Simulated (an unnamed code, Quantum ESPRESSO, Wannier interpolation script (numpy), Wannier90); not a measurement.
# Turning the moments of MnAu, part 2 of 2

Aim: see how the Hall vector of MnAu follows the direction of the moments.

unnamed code; PBE, plane waves, spinors with spin–orbit coupling; Wannier interpolation.

So far. Step 4 (Sums over the zone): On the meshes from coarse to fine the spin Hall component z:xy at 300 K reads 107, 102 and 100 (hbar/e) S/cm. The last step changes it by about 2 %, so at the Fermi energy the sum has settled for this model. Step 5 (The state with spin–orbit coupling, the unnamed code): The run ends ferromagnetic, in the typed pattern.

**7. Berry-phase sums**

Level of this step: Wannier interpolation of PBE plane-wave DFT on spinors with spin-orbit coupling, norm-conserving fully relativistic potentials; rigid bands, intrinsic parts; majority spin along the axis (Wannier interpolation script (numpy)).

The script again builds its own model from the overlaps and sums it.

Contents of berry.in:

```
seed = w
model = projections
fermi_energy = 17.53818
temperature = 300
threads = 2
electrons = 18
moments = 2.177 2.177 2.177  0.092 0.092 0.092
meshes = 16 16 16  36 36 36  56 56 56
reduce_mesh = true
outer_window = 8.08 55.73
frozen_window = 8.08 20.54
subspace_iterations = 15
spread_steps = 150
start = atomic
broadening = 0.1
plane = -0.5 -0.5 -0.0  1 0 0  0 1 0
plane_points = 61
node_window = 0.2
node_mesh = 14
tight_binding_limit = true
bands_file = bands.tsv
path = 0 0 0  0 0.5 0  0.5 0.5 0  0 0 0  0.5 0.5 0.5  0 0.5 0
check_window = 1.5
```

The run is started by

```bash
$ python berry.py berry.in
```

Log:

```text
Wannier interpolation of Berry-phase quantities

 bands 89, functions 36, k-points 64 (4 4 4), neighbours 6
 states in the outer window: 64 to 72; frozen: 20 to 25
 subspace: Omega_I = 25.3598 A^2 after 15 iterations; least singular value of the projections 8.34e-02; spread descent 30 steps; share on the trial orbitals 0.9874
 total spread 41.2786 A^2
   n      centre (A)                     spread (A^2)
   1    1.6039    1.6039    1.6039     1.4643
   2    1.6039    1.6039    1.6039     1.4541
   3    1.6039    1.6039    1.6039     1.7487
   4    1.6039    1.6039    1.6039     1.8154
   5    1.6039    1.6039    1.6039     1.7486
   6    1.6039    1.6039    1.6039     1.8153
[...]
sums are averaged over 12 operations of the point group (6 with time reversal)
 Fermi level of the model for 18 electrons at 300 K: 17.5619 eV (+24 meV from the typed one)

 bands on the path within 1.5 eV of the Fermi level: miss against the run's own, r.m.s. 22.2 meV, largest 248 meV (567 levels)
 model ready after 8 s

 anomalous Hall conductivity at the Fermi level (S/cm)
   mesh            T = 0: yz          zx          xy    |  T: yz          zx          xy       seconds   points summed
   16   16   16       -360.6      -360.6      -360.6  |      -321.6      -321.6      -321.6       5.0      4096
   36   36   36       -307.9      -307.9      -307.9  |      -322.7      -322.7      -322.7       6.5      5440
   56   56   56       -326.5      -326.5      -326.5  |      -292.6      -292.6      -292.6      22.4     18432
 mesh 16 16 16: spin Hall z:xy x:yz y:zx      -3.9      -3.9      -3.9; orbital     739.4     739.4     739.4; Nernst  -0.676  -0.676  -0.676
 mesh 36 36 36: spin Hall z:xy x:yz y:zx     -25.4     -25.4     -25.4; orbital     717.9     717.9     717.9; Nernst  -0.343  -0.343  -0.343
 mesh 56 56 56: spin Hall z:xy x:yz y:zx     -35.2     -35.2     -35.2; orbital     758.3     758.3     758.3; Nernst  -0.493  -0.493  -0.493
 without the off-diagonal position elements, mesh 36 36 36, at T:      -313.4      -313.4      -313.4
 largest part removed by the averaging on the shifted mesh 16 16 16 (noise of model and mesh): ahc 190, shc 59, ohc 151

 at the Fermi level, T = 300 K: states below 18.003, density of states 0.993 /eV a cell
 anomalous Nernst conductivity yz zx xy (A/(m K)):    -0.493    -0.493    -0.493
 plasma energies xx yy zz (eV):    6.528    6.528    6.528
 spin moment of the model (muB):    2.415    2.415    2.415
 orbital moment about the atoms (muB):   0.0192   0.0192   0.0192
 spin Hall conductivity ((hbar/e) S/cm); rows current, columns field
   x         0.0      112.2     -112.2
           -44.2      -15.9      -35.2
            44.2       35.2       15.9
   y        15.9       44.2       35.2
          -112.2        0.0      112.2
           -35.2      -44.2      -15.9
   z       -15.9      -35.2      -44.2
            35.2       15.9       44.2
           112.2     -112.2        0.0
 orbital (atom-centred) Hall conductivity ((hbar/e) S/cm); rows current, columns field
   x         0.0        7.7       -7.7
            -7.3       -7.8      758.3
             7.3     -758.3        7.8
   y         7.8        7.3     -758.3
            -7.7        0.0        7.7
           758.3       -7.3       -7.8
   z        -7.8      758.3       -7.3
          -758.3        7.8        7.3
             7.7       -7.7        0.0
[...]
curvature map on 61 x 61 points: largest |Omega| x y z (A^2)       57.0       57.0      107.4

 touching points of neighbouring bands within 0.2 eV: 22 found (4 s; the search isn't exhaustive)
    k (fractional)              lower band  E-EF (eV)  Chern number
   0.3451   0.3451   0.3449       18      -0.022 line or unresolved
  -0.2787  -0.4783  -0.2787       18       0.160 line or unresolved
  -0.4783  -0.2787  -0.2787       18       0.160 line or unresolved
  -0.2788  -0.2788  -0.4782       18       0.160 line or unresolved
   0.3560  -0.1895   0.3559       18      -0.003       +1
  -0.1895   0.3560   0.3559       18      -0.003       +1
   0.3559   0.3559  -0.1894       18      -0.002       +1
   0.3067   0.3067   0.4222       18       0.047 line or unresolved
   0.3071   0.4216   0.3070       18       0.045 line or unresolved
   0.4216   0.3071   0.3070       18       0.045 line or unresolved
   0.1895  -0.3560  -0.3559       18      -0.003       -1
  -0.3560   0.1895  -0.3559       18      -0.003       -1
  -0.3559  -0.3559   0.1894       18      -0.002       -1
  -0.3451  -0.3451  -0.3449       18      -0.022 line or unresolved
   0.4783   0.2787   0.2787       18       0.160 line or unresolved
   0.2787   0.4783   0.2787       18       0.160 line or unresolved
   0.2788   0.2788   0.4782       18       0.160 line or unresolved
  -0.3071  -0.4216  -0.3070       18       0.045 line or unresolved
  -0.4216  -0.3071  -0.3070       18       0.045 line or unresolved
  -0.3055   0.3594   0.3595       18      -0.086       +1
   0.3594  -0.3055   0.3595       18      -0.086       +1
   0.3597   0.3597  -0.3050       18      -0.086       +1

 done after 54 s
```

Elapsed: 54 s, on 2 threads of Arm Neoverse V2, shared host; peak memory 0.33 GiB; 95 s of CPU time.

Counting electrons on the dense mesh moves the Fermi energy by +24 meV from the typed one; the mesh and smearing of the self-consistent run and the miss of the model all enter. All sums of the script use the moved value.

The model follows the run's bands within 1.5 eV of the Fermi energy to 22 meV r.m.s. and 248 meV at worst, inside the 50 and 400 meV that were set as limits.

On the meshes from coarse to fine the Hall conductivity along the spin axis at 300 K reads -557, -559 and -507 S/cm. The last step changes it by about 10 %, so the sum is not converged.

T = 300 K, mesh [56, 56, 56]. Table of anomalous Hall conductivity, yz = zx = xy by shift of the Fermi energy, zero at the neutral filling:

```
shift of the Fermi energy (eV)  anomalous Hall conductivity, yz = zx = xy (S/cm)
                         -1.50                                              -296
                         -1.40                                             -80.1
                         -1.35                                               1.9
                         -1.25                                              37.7
                         -1.20                                              32.2
                         -1.10                                             -13.9
                         -1.00                                              67.8
                         -0.95                                              89.4
                         -0.85                                              97.3
                         -0.75                                              65.9
                         -0.70                                              37.4
                         -0.60                                             -28.4
                         -0.55                                             -46.5
                         -0.45                                             -54.6
                         -0.35                                             -91.9
                         -0.30                                              -135
                         -0.20                                              -334
                         -0.10                                              -339
                         -0.05                                              -313
                          0.00                                              -293
                          0.05                                              -242
                          0.10                                              -192
                          0.20                                              -180
                          0.30                                              -188
                          0.35                                              -185
                          0.45                                              -145
                          0.55                                              -151
                          0.60                                             -93.6
                          0.70                                              -210
                          0.75                                              -328
                          0.85                                              -272
                          0.95                                              -136
                          1.00                                             -66.9
                          1.10                                               8.3
                          1.20                                              -6.6
                          1.25                                               5.4
                          1.35                                               356
                          1.40                                               469
                          1.50                                             -11.4
```

**8. The runs together**

```
                          run  Hall conductivity along the spin axis (S/cm)  miss along the path near the Fermi energy, r.m.s. (eV)  Hall vector (S/cm)
spin along (0.00, 0.00, 1.00)                                          -223                                                  0.0225        (0, 0, -223)
spin along (0.58, 0.58, 0.58)                                          -507                                                  0.0222  (-293, -293, -293)
```

**9. What came out**

```yaml
hall_conductivity_along_the_spin_axis_spin_along_0p00_0p00_1p00: -223 S/cm
hall_conductivity_along_the_spin_axis_spin_along_0p58_0p58_0p58: -507 S/cm, in doubt
```

In words: The part along the spin axis is -223 and -507 S/cm for the axes in turn, a spread of 56 % of the largest, against a last mesh step of up to 52 S/cm. In doubt for spin along (0.00, 0.00, 1.00): the spin Hall value (on the coarsest mesh the averaging over the point group removed a part that isn't small against it). In doubt for spin along (0.58, 0.58, 0.58): the Hall value (not converged in the mesh; on the coarsest mesh the averaging over the point group removed a part that isn't small against it). The key l_leaves_out is set in some of the runs alone, so the orbital Hall values in their logs rest on different operators. Some of the Wannier steps also ran the program's own minimisation, which isn't used in the sums. The free energies of the axes agree within 0.05 meV a cell, too close to name an easy axis. Only the intrinsic part is computed; wherever there are carriers, scattering adds side-jump and skew parts of either sign. The typed magnetic state was kept; it was not shown to be the lowest, and a real sample may order otherwise. The cell comes from a database of computed structures and need not be a phase that has been made.

[Logs and program files are shortened in this print: banners, set-up blocks, solver, clock and traceback lines can be left out without a mark of their own.]

[Logs are printed without paths, hosts, clocks, repeated set-up lines and the standing remarks that a program may print on its own settings, such as how far it seeks lower states.]

[Hosts, paths, dates, database ids (printed as entryN), source tags and the programs' standing remarks are cut or masked in the printed files.]

[Where a cell is said to come from a database of computed structures, the database is the Materials Project.]

[Lattice constants of own cells that a recipe calls measured were typed without a cited source.]

[This study's Quantum ESPRESSO runs used version 7.5.]
